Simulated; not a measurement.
System: GdP, space group Fm-3m.

```xyz
4
Lattice="0.0000 2.8699 2.8699 2.8699 0.0000 2.8699 5.7399 5.7399 0.0000" Properties=species:S:1:pos:R:3 pbc="T T T"
Gd    0.0000    0.0000    0.0000
Gd    2.8699    2.8699    0.0000
P     2.8699    2.8699    2.8699
P     5.7399    5.7399    2.8699
```

Method: PBE with U = 6 eV on Gd f; plane-wave spin-polarised DFT, collinear, PAW, self-consistent single point; PAW set soft_1. Run with cutoff 420 eV, 10×10×5 k-mesh, Fermi-Dirac occupations, smearing width 0.05 eV, search for lower states off, initial order antiferro q=(0,0,1/2) +-, supercell matrix ([1, 0, 0], [0, 1, 0], [0, 0, 2]), start orbitals atoms, PAW set soft 1, starting moments 7 -7 0 0 μB. Functional: PBE with U = 6 eV on Gd f. The cell is a computed entry of a database, at its computed volume; whether it is the phase that this substance takes at low temperature was not checked, so the results belong to this structure alone. The program's own search for lower states was off in the run that this rests on. The 4f shell is half filled, so it carries no orbital moment to first order.

Q: Give the site moment at this level of theory.

By Hund's rule a half-filled 4f shell holds seven parallel spins, so Gd carries about 7 μB. Opposed moments of equal size cancel, so the cell has no net moment. Symmetry leaves 2 kinds of site among the 4 atoms, and equivalent atoms carry values of equal size. Of the site moment by atom, the largest in size is 7.03 μB, on Gd1.

Site moment by atom:

```
atom  site moment (μB)
 Gd1              7.03
 Gd2             -7.03
  P3              0.00
  P4              0.00
```

Cost of the run (SCF, PBE+U, spin-polarised, GdP, 4 atoms, k-mesh 10×10×5, cutoff 420 eV): 6.8 s of wall time on 4 threads of Arm Neoverse V1, shared host.

[Logs and program files are shortened in this print: banners, set-up blocks, solver, clock and traceback lines can be left out without a mark of their own.]

[Logs are printed without paths, hosts, clocks, repeated set-up lines and the standing remarks that a program may print on its own settings, such as how far it seeks lower states.]

[Hosts, paths, dates, database ids (printed as entryN), source tags and the programs' standing remarks are cut or masked in the printed files.]

[Where a cell is said to come from a database of computed structures, the database is the Materials Project.]
